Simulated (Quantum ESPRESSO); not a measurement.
# Magnetic state of SrMn2As2 from several starts

Aim: find out which collinear order of SrMn2As2 costs least.

Method: PBEsol; plane waves with GBRV 1.5 PBEsol potentials, no spin-orbit coupling, in Quantum ESPRESSO 7.5.

The experiments to compare with:

For SrMn2As2, trigonal CaAl2Si2-type (bulk crystal), “Metallic behavior induced by potassium doping of the trigonal antiferromagnetic insulator EuMn2As2” (2016, arxiv:1606.03969) quotes earlier work: moment (ordered moment per Mn) 3.6 ± 0.2 μB [literature value compiled in a comparison table].

### Step 1. The starting structure

Symmetry: P-3m1, No. 164, trigonal system. Conventional cell: a = 4.076 Å, b = 4.076 Å, c = 7.351 Å, α = 90.00°, β = 90.00°, γ = 120.00°. Nearest to Sr lie 6 As at 3.14 Å. Nearest to Mn lie 4 As at 2.43 to 2.48 Å. As has 4 Mn at 2.43 to 2.48 Å and 3 Sr at 3.14 Å nearest. Farther neighbours are not listed.

The cell comes from Materials Project 2023-11-01, a database of computed structures, and need not be the stable phase.

### Step 2. Run 1, typed as ferro ++

The signs are those of the starting moments on the seeded atoms, the atoms that are given a moment.

Input file pw.in:

```
&CONTROL
  calculation = 'scf'
  prefix = 'pwscf'
  outdir = './tmp'
  pseudo_dir = './pseudo'
  disk_io = 'nowf'
/
&SYSTEM
  ibrav = 0
  nat = 5
  ntyp = 3
  ecutwfc = 40
  ecutrho = 280
  nbnd = 38
  occupations = 'smearing'
  smearing = 'fd'
  degauss = 0.00734986
  nspin = 2
  starting_magnetization(1) = 0
  starting_magnetization(2) = 0.2333
  starting_magnetization(3) = 0
/
&ELECTRONS
  conv_thr = 1d-08
  electron_maxstep = 150
  mixing_beta = 0.3
/
ATOMIC_SPECIES
Sr     87.6200 sr_pbesol_v1.uspp.F.UPF
Mn     54.9380 mn_pbesol_v1.5.uspp.F.UPF
As     74.9216 as_pbesol_v1.uspp.F.UPF
CELL_PARAMETERS angstrom
   4.0763099881    0.0000000000    0.0000000000
  -2.0381549941    3.5301880034    0.0000000000
   0.0000000000    0.0000000000    7.3514670000
ATOMIC_POSITIONS crystal
Sr      0.0000000000    0.0000000000    0.0000000000
Mn      0.6666666700    0.3333333300    0.3876830000
Mn      0.3333333300    0.6666666700    0.6123170000
As      0.6666666700    0.3333333300    0.7179570000
As      0.3333333300    0.6666666700    0.2820430000
K_POINTS automatic
8 8 4 0 0 0
```

Command:

```sh
$ OMP_NUM_THREADS=1 mpirun -n 4 pw.x -nk 4 -in pw.in > pw.out
```

The program printed:

```text
Program PWSCF v.7.5 starts

     Message from routine setup:
     using ibrav=0 with symmetry is DISCOURAGED, use correct ibrav instead

     K-points division:     npool     =       4
     Subspace diagonalization in iterative solution of the eigenvalue problem:

     G-vector sticks info
     --------------------
     sticks:   dense  smooth     PW     G-vecs:    dense   smooth      PW
     Sum        1147     649    199                56575    24427    3949

     Using Slab Decomposition

     bravais-lattice index     =            0
     lattice parameter (alat)  =       7.7031  a.u.
     unit-cell volume          =     713.8972 (a.u.)^3
     number of atoms/cell      =            5
     number of atomic types    =            3
     number of electrons       =        50.00
     number of Kohn-Sham states=           38
     kinetic-energy cutoff     =      40.0000  Ry
     charge density cutoff     =     280.0000  Ry
     scf convergence threshold =      1.0E-08
     mixing beta               =       0.3000
     number of iterations used =            8  plain     mixing
     Exchange-correlation= SLA  PW   PSX  PSC
                           (   1   4  10   8   0   0   0)

     celldm(1)=   7.703109  celldm(2)=   0.000000  celldm(3)=   0.000000
     celldm(4)=   0.000000  celldm(5)=   0.000000  celldm(6)=   0.000000

     crystal axes: (cart. coord. in units of alat)
               a(1) = (   1.000000   0.000000   0.000000 )
               a(2) = (  -0.500000   0.866025   0.000000 )
               a(3) = (   0.000000   0.000000   1.803461 )

     reciprocal axes: (cart. coord. in units 2 pi/alat)
               b(1) = (  1.000000  0.577350 -0.000000 )
               b(2) = (  0.000000  1.154701  0.000000 )
               b(3) = (  0.000000 -0.000000  0.554489 )

     PseudoPot. # 1 for Sr read from file:
     sr_pbesol_v1.uspp.F.UPF
     Pseudo is Ultrasoft + core correction, Zval = 10.0
     Generated by new atomic code, or converted to UPF format
     Using radial grid of  883 points,  6 beta functions with:
                l(1) =   0
                l(2) =   0
                l(3) =   1
                l(4) =   1
                l(5) =   2
                l(6) =   2
     Q(r) pseudized with  6 coefficients,  rinner =    1.400   1.400   1.400
                                                       1.400   1.400

     PseudoPot. # 2 for Mn read from file:
     mn_pbesol_v1.5.uspp.F.UPF
     Pseudo is Ultrasoft + core correction, Zval = 15.0
     Generated by new atomic code, or converted to UPF format
     Using radial grid of  859 points,  6 beta functions with:
                l(1) =   0
                l(2) =   0
                l(3) =   1
                l(4) =   1
                l(5) =   2
                l(6) =   2
     Q(r) pseudized with  8 coefficients,  rinner =    0.950   0.950   0.950
                                                       0.950   0.950

     PseudoPot. # 3 for As read from file:
     as_pbesol_v1.uspp.F.UPF
     Pseudo is Ultrasoft + core correction, Zval =  5.0
     Generated by new atomic code, or converted to UPF format
     Using radial grid of  875 points,  6 beta functions with:
                l(1) =   0
                l(2) =   0
                l(3) =   1
                l(4) =   1
                l(5) =   2
                l(6) =   2
     Q(r) pseudized with  8 coefficients,  rinner =    1.300   1.300   1.300
                                                       1.300   1.300

     atomic species   valence    mass     pseudopotential
     Sr               10.00    87.62000     Sr( 1.00)
     Mn               15.00    54.93800     Mn( 1.00)
     As                5.00    74.92160     As( 1.00)

     Starting magnetic structure
     atomic species   magnetization
     Sr              0.000
     Mn              0.233
     As              0.000

     12 Sym. Ops., with inversion, found

   Cartesian axes

     site n.     atom                  positions (alat units)
         1        Sr     tau(   1) = (   0.0000000   0.0000000   0.0000000  )
         2        Mn     tau(   2) = (   0.5000000   0.2886751   0.6991713  )
         3        Mn     tau(   3) = (  -0.0000000   0.5773503   1.1042900  )
         4        As     tau(   4) = (   0.5000000   0.2886751   1.2948076  )
         5        As     tau(   5) = (  -0.0000000   0.5773503   0.5086536  )

     number of k points=    35  Fermi-Dirac smearing, width (Ry)=  0.0073
                       cart. coord. in units 2pi/alat
        k(    1) = (   0.0000000   0.0000000   0.0000000), wk =   0.0039062
        k(    2) = (   0.0000000   0.0000000   0.1386223), wk =   0.0078125
        k(    3) = (   0.0000000   0.0000000  -0.2772447), wk =   0.0039062
        k(    4) = (   0.0000000   0.1443376   0.0000000), wk =   0.0234375
        k(    5) = (   0.0000000   0.1443376   0.1386223), wk =   0.0234375
        [... 30 further k-points ...]

     Dense  grid:    56575 G-vectors     FFT dimensions: (  45,  45,  75)

     Smooth grid:    24427 G-vectors     FFT dimensions: (  32,  32,  60)

     Check: negative core charge=   -0.000020
     Generating pointlists ...
     new r_m :   0.3174 (alat units)  2.4450 (a.u.) for type    1
     new r_m :   0.2457 (alat units)  1.8927 (a.u.) for type    2
     new r_m :   0.2457 (alat units)  1.8927 (a.u.) for type    3

     Initial potential from superposition of free atoms

     starting charge      48.9686, renormalised to      50.0000

     negative rho (up, down):  3.236E-02 3.237E-02
     Starting wfcs are   47 randomized atomic wfcs

     Self-consistent Calculation

     iteration #  1     ecut=    40.00 Ry     beta= 0.30
     Davidson diagonalization with overlap
     ethr =  1.00E-02,  avg # of iterations =  2.9

     negative rho (up, down):  3.211E-02 3.213E-02

     total energy              =    -572.02084804 Ry
     estimated scf accuracy    <       1.42346038 Ry

     total magnetization       =     5.90 Bohr mag/cell
     absolute magnetization    =     6.17 Bohr mag/cell

     iteration #  2     ecut=    40.00 Ry     beta= 0.30
     Davidson diagonalization with overlap
     ethr =  2.85E-03,  avg # of iterations =  2.3

     negative rho (up, down):  3.208E-02 3.211E-02

     total energy              =    -572.12850405 Ry
     estimated scf accuracy    <       1.18482773 Ry

     total magnetization       =     5.18 Bohr mag/cell
     absolute magnetization    =     5.91 Bohr mag/cell

     iteration #  3     ecut=    40.00 Ry     beta= 0.30
     Davidson diagonalization with overlap
     ethr =  2.37E-03,  avg # of iterations =  1.2

     negative rho (up, down):  3.213E-02 3.217E-02

     total energy              =    -572.29796975 Ry
     estimated scf accuracy    <       0.32425406 Ry

     total magnetization       =     6.27 Bohr mag/cell
     absolute magnetization    =     6.67 Bohr mag/cell

     [... further iterations left out ...]

     iteration # 12     ecut=    40.00 Ry     beta= 0.30
     Davidson diagonalization with overlap
     ethr =  6.87E-10,  avg # of iterations =  2.8

     negative rho (up, down):  3.266E-02 3.276E-02

     total energy              =    -572.33215062 Ry
     estimated scf accuracy    <       0.00000016 Ry

     total magnetization       =     5.87 Bohr mag/cell
     absolute magnetization    =     6.45 Bohr mag/cell

     iteration # 13     ecut=    40.00 Ry     beta= 0.30
     Davidson diagonalization with overlap
     ethr =  3.11E-10,  avg # of iterations =  2.0

     negative rho (up, down):  3.266E-02 3.276E-02

     total energy              =    -572.33215072 Ry
     estimated scf accuracy    <       0.00000004 Ry

     total magnetization       =     5.87 Bohr mag/cell
     absolute magnetization    =     6.45 Bohr mag/cell

     iteration # 14     ecut=    40.00 Ry     beta= 0.30
     Davidson diagonalization with overlap
     ethr =  7.53E-11,  avg # of iterations =  2.8

     negative rho (up, down):  3.266E-02 3.276E-02

     total energy              =    -572.33215077 Ry
     estimated scf accuracy    <       0.00000002 Ry

     total magnetization       =     5.87 Bohr mag/cell
     absolute magnetization    =     6.45 Bohr mag/cell

     iteration # 15     ecut=    40.00 Ry     beta= 0.30
     Davidson diagonalization with overlap
     ethr =  3.26E-11,  avg # of iterations =  2.4

     negative rho (up, down):  3.266E-02 3.276E-02

     Magnetic moment per site  (integrated on atomic sphere of radius R)
     atom   1 (R=0.317)  charge=  8.1439  magn=  0.0084
     atom   2 (R=0.246)  charge= 13.0923  magn=  2.7762
     atom   3 (R=0.246)  charge= 13.0923  magn=  2.7762
     atom   4 (R=0.246)  charge=  2.6951  magn= -0.0903
     atom   5 (R=0.246)  charge=  2.6951  magn= -0.0903

     End of self-consistent calculation

     [... lines left out ...]
     the Fermi energy is     9.5238 ev

!    total energy              =    -572.33215080 Ry
     estimated scf accuracy    <          9.0E-10 Ry
     smearing contrib. (-TS)   =      -0.01178858 Ry
     internal energy E=F+TS    =    -572.32036221 Ry

     The total energy is F=E-TS. E is the sum of the following terms:
     one-electron contribution =    -358.82574058 Ry
     hartree contribution      =     196.27078964 Ry
     xc contribution           =    -133.52224140 Ry
     ewald contribution        =    -276.24316987 Ry

     total magnetization       =     5.87 Bohr mag/cell
     absolute magnetization    =     6.45 Bohr mag/cell

     convergence has been achieved in  15 iterations

=------------------------------------------------------------------------------=
   JOB DONE.
=------------------------------------------------------------------------------=
```

Elapsed: 47 s, on 4 MPI ranks of Arm Neoverse V2, shared host; peak memory 0.71 GiB; 3.1 min of CPU time.

Spin moment in the atom's sphere by atom:

| atom | spin moment in the atom's sphere (μB) |
| --- | --- |
| Sr1 | 0.01 |
| Mn2 | 2.78 |
| Mn3 | 2.78 |
| As4 | -0.09 |
| As5 | -0.09 |

Read from the output:

```yaml
smearing_term_ts: 0.1604 eV
magnetization: 5.871 μB
absolute_magnetization: 6.447 μB
final_state: ferromagnetic
```

### Step 3. Run 2, typed as antiferro +−

pw.in, as its differences from that of step 2:

```diff
@@ -10,6 +10,6 @@
   nat = 5
-  ntyp = 3
+  ntyp = 4
   ecutwfc = 40
   ecutrho = 280
-  nbnd = 38
+  nbnd = 34
   occupations = 'smearing'
@@ -20,3 +20,4 @@
   starting_magnetization(2) = 0.2333
-  starting_magnetization(3) = 0
+  starting_magnetization(3) = -0.2333
+  starting_magnetization(4) = 0
 /
@@ -29,3 +30,4 @@
 Sr     87.6200 sr_pbesol_v1.uspp.F.UPF
-Mn     54.9380 mn_pbesol_v1.5.uspp.F.UPF
+Mn1    54.9380 mn_pbesol_v1.5.uspp.F.UPF
+Mn2    54.9380 mn_pbesol_v1.5.uspp.F.UPF
 As     74.9216 as_pbesol_v1.uspp.F.UPF
@@ -37,4 +39,4 @@
 Sr      0.0000000000    0.0000000000    0.0000000000
-Mn      0.6666666700    0.3333333300    0.3876830000
-Mn      0.3333333300    0.6666666700    0.6123170000
+Mn1     0.6666666700    0.3333333300    0.3876830000
+Mn2     0.3333333300    0.6666666700    0.6123170000
 As      0.6666666700    0.3333333300    0.7179570000
```

The program printed:

```text
[banner, memory and clock lines left out]
Program PWSCF v.7.5 starts

     Message from routine setup:
     using ibrav=0 with symmetry is DISCOURAGED, use correct ibrav instead

     bravais-lattice index     =            0
     lattice parameter (alat)  =       7.7031  a.u.
     unit-cell volume          =     713.8972 (a.u.)^3
     number of atoms/cell      =            5
     number of atomic types    =            4
     number of electrons       =        50.00
     number of Kohn-Sham states=           34
     kinetic-energy cutoff     =      40.0000  Ry
     charge density cutoff     =     280.0000  Ry
     scf convergence threshold =      1.0E-08
     mixing beta               =       0.3000
     number of iterations used =            8  plain     mixing
     Exchange-correlation= SLA  PW   PSX  PSC
                           (   1   4  10   8   0   0   0)

     celldm(1)=   7.703109  celldm(2)=   0.000000  celldm(3)=   0.000000
     celldm(4)=   0.000000  celldm(5)=   0.000000  celldm(6)=   0.000000

     crystal axes: (cart. coord. in units of alat)
               a(1) = (   1.000000   0.000000   0.000000 )
               a(2) = (  -0.500000   0.866025   0.000000 )
               a(3) = (   0.000000   0.000000   1.803461 )

     reciprocal axes: (cart. coord. in units 2 pi/alat)
               b(1) = (  1.000000  0.577350 -0.000000 )
               b(2) = (  0.000000  1.154701  0.000000 )
               b(3) = (  0.000000 -0.000000  0.554489 )

     PseudoPot. # 1 for Sr read from file:
     sr_pbesol_v1.uspp.F.UPF
     Pseudo is Ultrasoft + core correction, Zval = 10.0

     PseudoPot. # 2 for Mn read from file:
     mn_pbesol_v1.5.uspp.F.UPF
     Pseudo is Ultrasoft + core correction, Zval = 15.0

     PseudoPot. # 3 for Mn read from file:
     mn_pbesol_v1.5.uspp.F.UPF
     Pseudo is Ultrasoft + core correction, Zval = 15.0

     PseudoPot. # 4 for As read from file:
     as_pbesol_v1.uspp.F.UPF
     Pseudo is Ultrasoft + core correction, Zval =  5.0

     atomic species   valence    mass     pseudopotential
     Sr               10.00    87.62000     Sr( 1.00)
     Mn1              15.00    54.93800     Mn( 1.00)
     Mn2              15.00    54.93800     Mn( 1.00)
     As                5.00    74.92160     As( 1.00)

     Starting magnetic structure
     atomic species   magnetization
     Sr              0.000
     Mn1             0.233
     Mn2            -0.233
     As              0.000

      6 Sym. Ops. (no inversion) found

   Cartesian axes

     site n.     atom                  positions (alat units)
         1        Sr     tau(   1) = (   0.0000000   0.0000000   0.0000000  )
         2        Mn1    tau(   2) = (   0.5000000   0.2886751   0.6991713  )
         3        Mn2    tau(   3) = (  -0.0000000   0.5773503   1.1042900  )
         4        As     tau(   4) = (   0.5000000   0.2886751   1.2948076  )
         5        As     tau(   5) = (  -0.0000000   0.5773503   0.5086536  )

     number of k points=    35  Fermi-Dirac smearing, width (Ry)=  0.0073
                       cart. coord. in units 2pi/alat
        k(    1) = (   0.0000000   0.0000000   0.0000000), wk =   0.0039062
        k(    2) = (   0.0000000   0.0000000   0.1386223), wk =   0.0078125
        k(    3) = (   0.0000000   0.0000000  -0.2772447), wk =   0.0039062
        k(    4) = (   0.0000000   0.1443376   0.0000000), wk =   0.0234375
        k(    5) = (   0.0000000   0.1443376   0.1386223), wk =   0.0234375
        [... 30 further k-points ...]

     Dense  grid:    56575 G-vectors     FFT dimensions: (  45,  45,  75)

     Smooth grid:    24427 G-vectors     FFT dimensions: (  32,  32,  60)

     Check: negative core charge=   -0.000020
     Generating pointlists ...
     new r_m :   0.3174 (alat units)  2.4450 (a.u.) for type    1
     new r_m :   0.2457 (alat units)  1.8927 (a.u.) for type    2
     new r_m :   0.2457 (alat units)  1.8927 (a.u.) for type    3
     new r_m :   0.2457 (alat units)  1.8927 (a.u.) for type    4

     Initial potential from superposition of free atoms

     starting charge      48.9686, renormalised to      50.0000

     negative rho (up, down):  3.237E-02 3.237E-02
     Starting wfcs are   47 randomized atomic wfcs

     Self-consistent Calculation

     iteration #  1     ecut=    40.00 Ry     beta= 0.30
     Davidson diagonalization with overlap
     ethr =  1.00E-02,  avg # of iterations =  2.0

     negative rho (up, down):  3.213E-02 3.213E-02

     total energy              =    -572.08914893 Ry
     estimated scf accuracy    <       1.35625008 Ry

     total magnetization       =     0.00 Bohr mag/cell
     absolute magnetization    =     6.96 Bohr mag/cell

     iteration #  2     ecut=    40.00 Ry     beta= 0.30
     Davidson diagonalization with overlap
     ethr =  2.71E-03,  avg # of iterations =  2.1

     negative rho (up, down):  3.212E-02 3.212E-02

     total energy              =    -572.21609128 Ry
     estimated scf accuracy    <       0.78349877 Ry

     total magnetization       =    -0.00 Bohr mag/cell
     absolute magnetization    =     6.59 Bohr mag/cell

     [... further iterations left out ...]

     iteration # 14     ecut=    40.00 Ry     beta= 0.30
     Davidson diagonalization with overlap
     ethr =  4.41E-10,  avg # of iterations =  2.4

     negative rho (up, down):  3.276E-02 3.276E-02

     total energy              =    -572.36975770 Ry
     estimated scf accuracy    <       0.00000002 Ry

     total magnetization       =    -0.00 Bohr mag/cell
     absolute magnetization    =     7.61 Bohr mag/cell

     iteration # 15     ecut=    40.00 Ry     beta= 0.30
     Davidson diagonalization with overlap
     ethr =  3.90E-11,  avg # of iterations =  4.5

     negative rho (up, down):  3.276E-02 3.276E-02

     Magnetic moment per site  (integrated on atomic sphere of radius R)
     atom   1 (R=0.317)  charge=  8.1388  magn=  0.0000
     atom   2 (R=0.246)  charge= 13.0723  magn=  3.2969
     atom   3 (R=0.246)  charge= 13.0723  magn= -3.2969
     atom   4 (R=0.246)  charge=  2.7233  magn=  0.0168
     atom   5 (R=0.246)  charge=  2.7233  magn= -0.0168

     End of self-consistent calculation

     [... lines left out ...]
     the Fermi energy is     9.7202 ev

!    total energy              =    -572.36975772 Ry
     estimated scf accuracy    <          2.9E-09 Ry
     smearing contrib. (-TS)   =      -0.00546041 Ry
     internal energy E=F+TS    =    -572.36429731 Ry

     The total energy is F=E-TS. E is the sum of the following terms:
     one-electron contribution =    -358.50093797 Ry
     hartree contribution      =     196.06732121 Ry
     xc contribution           =    -133.68751067 Ry
     ewald contribution        =    -276.24316987 Ry

     total magnetization       =    -0.00 Bohr mag/cell
     absolute magnetization    =     7.61 Bohr mag/cell

     convergence has been achieved in  15 iterations
```

Elapsed: 44 s, on 4 MPI ranks; peak memory 0.7 GiB; 2.9 min of CPU time.

Spin moment in the atom's sphere by atom:

| atom | spin moment in the atom's sphere (μB) |
| --- | --- |
| Sr1 | 0.00 |
| Mn2 | 3.30 |
| Mn3 | -3.30 |
| As4 | 0.02 |
| As5 | -0.02 |

Numbers from this step:

```
smearing term TS       : 0.07429 eV
magnetization          : 0 μB
absolute magnetization : 7.606 μB
final state            : antiferromagnetic
```

(Continued in part 2 of 2.)

[Logs and program files are shortened in this print: banners, set-up blocks, solver, clock and traceback lines can be left out without a mark of their own.]

[Logs are printed without paths, hosts, clocks, repeated set-up lines and the standing remarks that a program may print on its own settings, such as how far it seeks lower states.]

[Hosts, paths, dates, database ids (printed as entryN), source tags and the programs' standing remarks are cut or masked in the printed files.]

[Where a cell is said to come from a database of computed structures, the database is the Materials Project.]
